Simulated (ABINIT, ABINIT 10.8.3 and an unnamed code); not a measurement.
**Do two plane-wave codes agree on AlCl3 (C2/m)?**

At matched settings, how closely do two programs agree for AlCl3 (C2/m)?

Method: PBEsol and many-body steps on it, plane waves, in ABINIT 10.8.3 and the unnamed code.

Most raw output is cut from this account.

## Step 1: The starting structure

It takes space group C2/m (No. 12, monoclinic). The conventional cell has a = 5.914 Å, b = 10.234 Å, c = 6.148 Å, α = 90.00°, β = 108.25°, γ = 90.00°. Al has 6 Cl at 2.31 Å nearest. Nearest to Cl lie 2 Al at 2.31 Å. Cl has 2 Al at 2.31 Å nearest. Farther neighbours and most contacts between anions are not listed.

Structure file:

```cif
data_structure
_symmetry_space_group_name_H-M 'P 1'
_symmetry_Int_Tables_number 1
_cell_length_a 5.9100
_cell_length_b 5.9100
_cell_length_c 6.1480
_cell_angle_alpha 99.015
_cell_angle_beta 99.015
_cell_angle_gamma 119.955
_cell_volume 176.69
loop_
_atom_site_label
_atom_site_type_symbol
_atom_site_fract_x
_atom_site_fract_y
_atom_site_fract_z
_atom_site_occupancy
Al1 Al 0.83380 0.16620 0.00000 1
Al2 Al 0.16620 0.83380 0.00000 1
Cl3 Cl 0.06951 0.42689 0.77520 1
Cl4 Cl 0.57311 0.93049 0.22480 1
Cl5 Cl 0.93049 0.57311 0.22480 1
Cl6 Cl 0.42689 0.06951 0.77520 1
Cl7 Cl 0.21470 0.21470 0.22630 1
Cl8 Cl 0.78530 0.78530 0.77370 1
```

The cell and positions come from the Crystallography Open Database and are kept as given unless a step says otherwise.

## Step 2: Empty states on the mesh, 2×2×2 mesh, 605 bands

This step: ABINIT 10.8.3; DFT, PBEsol, plane waves, norm-conserving pseudopotentials.

The sums over transitions need many empty states on a uniform mesh; this step solves for them.

run.abi

```
acell 3*1.0 Angstrom
rprim 
  2.957000000000 -5.117000000000 0.000000000000
  2.957000000000 5.117000000000 0.000000000000
  -1.925331082300 0.000000000000 5.838750227900
ntypat 2
znucl 13 17
natom 8
typat 1 1 2 2 2 2 2 2
xred 
  0.833800000000 0.166200000000 0.000000000000
  0.166200000000 0.833800000000 0.000000000000
  0.069510000000 0.426890000000 0.775200000000
  0.573110000000 0.930490000000 0.224800000000
  0.930490000000 0.573110000000 0.224800000000
  0.426890000000 0.069510000000 0.775200000000
  0.214700000000 0.214700000000 0.226300000000
  0.785300000000 0.785300000000 0.773700000000
pp_dirpath "pseudos"
pseudos "Al.upf, Cl.upf"
ecut 25
ngkpt 2 2 2
nshiftk 1
shiftk 0 0 0
kptopt 1
chksymbreak 0
iscf -2
irdden 1
istwfk *1
nband 605
nbdbuf 54
tolwfr 1e-09
nstep 60
prtvol 0
indata_prefix "in"
outdata_prefix "out"
tmpdata_prefix "tmp"
```

The run is started by

```sh
> OMP_NUM_THREADS=1 mpirun -n 4 abinit run.abi > log
```

This step gave:

```
gap                                                           : 5.152 eV
k of the valence top                                          : 0.5, 0.5, 0
k of the conduction bottom                                    : 0.5, 0, 0.5
least direct gap                                              : 5.229 eV
k points computed                                             : 6
lowest point of the top converged band, above the valence top : 113.2181 eV
```

On this mesh the gap is 5.152 eV.

The density comes from a self-consistent run that is not shown.

## Step 3: Screening, 2×2×2 mesh, 239 bands, screening to 141.5 eV

The RPA dielectric matrix is built and inverted for each q.

This step: RPA screening on PBEsol, plane waves, norm-conserving pseudopotentials.

run.abi: that of step 2 with these lines changed.

```diff
@@ -26,10 +26,11 @@
 chksymbreak 0
-iscf -2
-irdden 1
 istwfk *1
-nband 605
-nbdbuf 54
-tolwfr 1e-09
-nstep 60
-prtvol 0
+occopt 1
+irdwfk 1
+optdriver 3
+nband 239
+ecuteps 5.2
+inclvkb 2
+awtr 1
+symchi 1
 indata_prefix "in"
```

Numbers from this step:

```yaml
eps_infinity_with_local_fields_on_this_mesh_along_the_program_s_q_direction: 2.912
the_same_without_local_fields: 3.666
plasma_frequency: 19.35 eV
plane_waves_in_the_screening_matrix: 667
```

Local fields lower ε∞ by 21 %. On a Γ-centred mesh this coarse the value itself is usually too large, while a short band sum pulls it down.

## Step 4: ABINIT, norm-conserving, Godby-Needs plasmon pole

The self-energy is evaluated for the states that the input lists, and the levels follow from it, in one-shot runs by the linearised quasiparticle equation.

This step: G0W0 on PBEsol, plane waves, norm-conserving pseudopotentials.

run.abi: that of step 3 with these lines changed.

```diff
@@ -29,8 +29,19 @@
 irdwfk 1
-optdriver 3
+optdriver 4
 nband 239
+gwcalctyp 0
+ecutsigx 25
+symsigma 1
+nkptgw 3
+kptgw 
+  0.5000000000 0.5000000000 0.0000000000
+  0.5000000000 0.0000000000 0.5000000000
+  0.0000000000 0.0000000000 0.0000000000
+bdgw 
+  23 26
+  23 26
+  23 26
 ecuteps 5.2
-inclvkb 2
-awtr 1
-symchi 1
+irdscr 1
+ppmodel 1
 indata_prefix "in"
```

Numbers from this step:

```
G0W0 gap on the points computed              : 7.842 eV
starting gap on the mesh                     : 5.152 eV
k of the valence top                         : 0.5, 0.5, 0
k of the conduction bottom                   : 0.5, 0, 0.5
Z at the valence top                         : 0.806
Z at the conduction bottom                   : 0.839
least direct G0W0 gap on the computed points : 7.922 eV
```

The gap on the mesh goes from 5.15 eV to 7.84 eV, a correction of +2.69 eV.

## Step 5: Screening, 2×2×2 mesh, 239 bands, screening to 141.5 eV

This step: RPA screening on PBEsol, plane waves, norm-conserving pseudopotentials.

run.abi: that of step 4 with these lines changed.

```diff
@@ -29,19 +29,14 @@
 irdwfk 1
-optdriver 4
+optdriver 3
 nband 239
-gwcalctyp 0
-ecutsigx 25
-symsigma 1
-nkptgw 3
-kptgw 
-  0.5000000000 0.5000000000 0.0000000000
-  0.5000000000 0.0000000000 0.5000000000
-  0.0000000000 0.0000000000 0.0000000000
-bdgw 
-  23 26
-  23 26
-  23 26
 ecuteps 5.2
-irdscr 1
-ppmodel 1
+inclvkb 2
+awtr 1
+symchi 1
+gwcalctyp 2
+nfreqre 16
+freqremax 40 eV
+nfreqim 8
+spmeth 1
+nomegasf 120
 indata_prefix "in"
```

Numbers from this step:

```yaml
eps_infinity_with_local_fields_on_this_mesh_along_the_program_s_q_direction: 2.914
the_same_without_local_fields: 3.670
plasma_frequency: 19.35 eV
plane_waves_in_the_screening_matrix: 667
```

## Step 6: ABINIT, norm-conserving, contour deformation

This step: G0W0 on PBEsol, plane waves, norm-conserving pseudopotentials.

run.abi: that of step 5 with these lines changed.

```diff
@@ -29,14 +29,19 @@
 irdwfk 1
-optdriver 3
+optdriver 4
 nband 239
+gwcalctyp 2
+ecutsigx 25
+symsigma 1
+nkptgw 3
+kptgw 
+  0.5000000000 0.5000000000 0.0000000000
+  0.5000000000 0.0000000000 0.5000000000
+  0.0000000000 0.0000000000 0.0000000000
+bdgw 
+  23 26
+  23 26
+  23 26
 ecuteps 5.2
-inclvkb 2
-awtr 1
-symchi 1
-gwcalctyp 2
-nfreqre 16
-freqremax 40 eV
-nfreqim 8
-spmeth 1
-nomegasf 120
+irdscr 1
+gwmem 01
 indata_prefix "in"
```

Numbers from this step:

* G0W0 gap on the points computed: 7.838 eV
* starting gap on the mesh: 5.152 eV
* k of the valence top: 0.5, 0.5, 0
* k of the conduction bottom: 0.5, 0, 0.5
* Z at the valence top: 0.799
* Z at the conduction bottom: 0.835
* least direct G0W0 gap on the computed points: 7.917 eV

Against G0W0 in ABINIT (2×2×2 mesh, 239 bands, screening to 141.5 eV, Godby-Needs plasmon pole), the gap moves by −0.004 eV.

## Step 7: unnamed code, norm-conserving, Godby-Needs plasmon pole

This step: unnamed code; G0W0 on PBEsol, plane waves, norm-conserving pseudopotentials.

Now the one-shot GW correction: screening in the RPA, then the self-energy of the levels asked for.

input.yaml

```yaml
crystal:
  lattice:
    - [2.957, -5.117, 0.0]
    - [2.957, 5.117, 0.0]
    - [-1.9253310823, 0.0, 5.8387502279]
  atoms:
    - { symbol: Al, position: [0.8338, 0.1662, 0.0] }
    - { symbol: Al, position: [0.1662, 0.8338, 0.0] }
    - { symbol: Cl, position: [0.06951, 0.42689, 0.7752] }
    - { symbol: Cl, position: [0.57311, 0.93049, 0.2248] }
    - { symbol: Cl, position: [0.93049, 0.57311, 0.2248] }
    - { symbol: Cl, position: [0.42689, 0.06951, 0.7752] }
    - { symbol: Cl, position: [0.2147, 0.2147, 0.2263] }
    - { symbol: Cl, position: [0.7853, 0.7853, 0.7737] }
kpoints:
  mp_grid: { grid: [2, 2, 2] }
hamiltonian:
  xc: pbesol
  pseudopotentials: { kind: nc, accuracy: standard }
scf:
  occupations: { method: fixed }
gw:
  n_empty_bands: 215
  ecut_chi: 141.5
  qp_bands: [v2, c2]
  qp_kpoints: [[0.5, 0.5, 0.0], [0.5, 0.0, 0.5], [0.0, 0.0, 0.0]]
  screening: { model: godby_needs }
  pair_densities: pseudo
  plasmon_pole_fit_frequency: 19.3539
basis:
  ecutwfc: 680.28
```

The run is started by

```sh
> dft run input.yaml --threads 4 --pin off --max-ram 14745MiB --backend cpu --events-out ev --progress --plain --runs-dir out
```

The job ended after 41 s (4 threads; peak memory 1.4 GiB).

This step gave:

```yaml
g0w0_gap_on_the_points_computed: 7.895 eV
starting_gap_on_the_mesh: 5.149 eV
z_at_the_valence_top: 0.7975
z_at_the_conduction_bottom: 0.8303
k_of_the_valence_top: -0.5, -0.5, 0
k_of_the_conduction_bottom: 0, -0.5, -0.5
gap_by_the_linearised_equation: 7.918 eV
```

Against G0W0 in ABINIT (2×2×2 mesh, 239 bands, screening to 141.5 eV, Godby-Needs plasmon pole), the gap moves by +0.053 eV.

## Step 8: unnamed code, PAW, contour deformation

This step: G0W0 on PBEsol, plane waves, PAW.

input.yaml: that of step 7 with these lines changed.

```diff
@@ -18,3 +18,2 @@
   xc: pbesol
-  pseudopotentials: { kind: nc, accuracy: standard }
 scf:
@@ -26,6 +25,2 @@
   qp_kpoints: [[0.5, 0.5, 0.0], [0.5, 0.0, 0.5], [0.0, 0.0, 0.0]]
-  screening: { model: godby_needs }
-  pair_densities: pseudo
-  plasmon_pole_fit_frequency: 19.3539
-basis:
-  ecutwfc: 680.28
+  screening: { model: contour_deformation }
```

Wall time 22 s (4 threads); peak memory 0.91 GiB; 85 s of CPU time.

This step gave:

* G0W0 gap on the points computed: 7.853 eV
* starting gap on the mesh: 5.149 eV
* Z at the valence top: 0.7930
* Z at the conduction bottom: 0.8278
* k of the valence top: -0.5, -0.5, 0
* k of the conduction bottom: 0, -0.5, -0.5
* gap by the linearised equation: 7.885 eV

Against G0W0 in ABINIT (2×2×2 mesh, 239 bands, screening to 141.5 eV, contour deformation), the gap moves by +0.015 eV.

## Step 9: unnamed code, norm-conserving, contour deformation

This step: G0W0 on PBEsol, plane waves, norm-conserving pseudopotentials.

input.yaml: that of step 8 with these lines changed.

```diff
@@ -18,2 +18,3 @@
   xc: pbesol
+  pseudopotentials: { kind: nc, accuracy: standard }
 scf:
@@ -26 +27,4 @@
   screening: { model: contour_deformation }
+  pair_densities: pseudo
+basis:
+  ecutwfc: 680.28
```

It took 30 s on 4 threads; peak memory 1.4 GiB.

This step gave:

```
G0W0 gap on the points computed : 7.882 eV
starting gap on the mesh        : 5.149 eV
k of the valence top            : -0.5, -0.5, 0
k of the conduction bottom      : 0, -0.5, -0.5
gap by the linearised equation  : 7.918 eV
```

Against G0W0 in ABINIT (2×2×2 mesh, 239 bands, screening to 141.5 eV, contour deformation), the gap moves by +0.044 eV.

## Step 10: The runs together

Times are wall times on the hardware named with each run, good to a factor of about two.

```
                                              run   mesh  bands  screening cutoff (eV)  DFT gap (eV)  gap on the mesh (eV)  direct (eV)  ε∞ used     time
ABINIT, norm-conserving, Godby-Needs plasmon pole  2×2×2    239                  141.5         5.152                 7.842        7.922     2.91        -
     ABINIT, norm-conserving, contour deformation  2×2×2    239                  141.5         5.152                 7.838        7.917     2.91        -
unnamed code, norm-conserving, Godby-Needs plasmon pole  2×2×2    239                  141.5         5.149                 7.895            -     3.03     41 s
                unnamed, PAW, contour deformation  2×2×2    239                  141.5         5.149                 7.853            -     3.04     22 s
    unnamed, norm-conserving, contour deformation  2×2×2    239                  141.5         5.149                 7.882            -     3.03     30 s
```

## Step 11: Outcome

| Quantity | Value |
| --- | --- |
| ABINIT, norm-conserving, Godby-Needs plasmon pole | 7.842 eV |
| ABINIT, norm-conserving, contour deformation | 7.838 eV |
| unnamed code, norm-conserving, Godby-Needs plasmon pole | 7.895 eV |
| unnamed code, PAW, contour deformation | 7.853 eV |
| unnamed code, norm-conserving, contour deformation | 7.882 eV |
| known limits | not at the basis limit; coarse k mesh |

In words: unnamed code, norm-conserving, Godby-Needs plasmon pole lies +0.053 eV from ABINIT, norm-conserving, Godby-Needs plasmon pole; the starts differ by −0.002 eV and the shifts by +0.055 eV. The unnamed code solves the quasiparticle equation for its root while ABINIT linearises it; linearised, the unnamed code gives 7.917 eV, +0.075 eV from ABINIT. The unnamed code, PAW, contour deformation lies +0.015 eV from ABINIT, norm-conserving, contour deformation; the starts differ by −0.002 eV and the shifts by +0.017 eV. The unnamed code solves the quasiparticle equation for its root while ABINIT linearises it; linearised, the unnamed code gives 7.885 eV, +0.047 eV from ABINIT. The unnamed code, norm-conserving, contour deformation lies +0.044 eV from ABINIT, norm-conserving, contour deformation; the starts differ by −0.002 eV and the shifts by +0.047 eV. The unnamed code solves the quasiparticle equation for its root while ABINIT linearises it; linearised, the unnamed code gives 7.918 eV, +0.080 eV from ABINIT. Rows with PAW differ in potentials and in the treatment of core-valence exchange; only pairs with norm-conserving files and the same frequency model test the programs themselves. The unnamed code builds its density on the GW mesh itself and its time holds the whole chain; ABINIT read a density from a denser mesh. Bands and cutoff are finite, so the gap is not at the basis limit. The miss can reach some tenths of an eV and take either sign; the mesh is an error of its own. In the G0W0 runs levels were corrected at 3 k points alone, so a gap called «on the mesh» is the least over those, and an edge elsewhere would be missed. The 2×2×2 mesh is coarse for this cell (its supercell is 12 Å along the shortest edge). The RPA ε∞ on it, from the PBEsol start, is 2.74, 3.17 and 3.18; such meshes misread the long-range screening, most where the gap is narrow.

[Paths, hosts, dates, memory and timing lines, banners, echoed tables and standing remarks are left out of the program output.]

[Logs are printed without paths, hosts, clocks, repeated set-up lines and the standing remarks that a program may print on its own settings, such as how far it seeks lower states.]

[Runs of the session that timed out or met a known fault of the program may be left out.]

[Hosts, paths, dates, database ids (printed as entryN), source tags and the programs' standing remarks are cut or masked in the printed files.]

[G0W0 gaps are taken among the corrected bands and points alone; a level outside them can change the order at an edge.]

[Where the unnamed code stands beside ABINIT at settings called matched, ABINIT's density can come from a denser mesh and the files from another edition; pairs whose starting gaps differed by over 0.03 eV were left out, so agreement reads better than it is.]
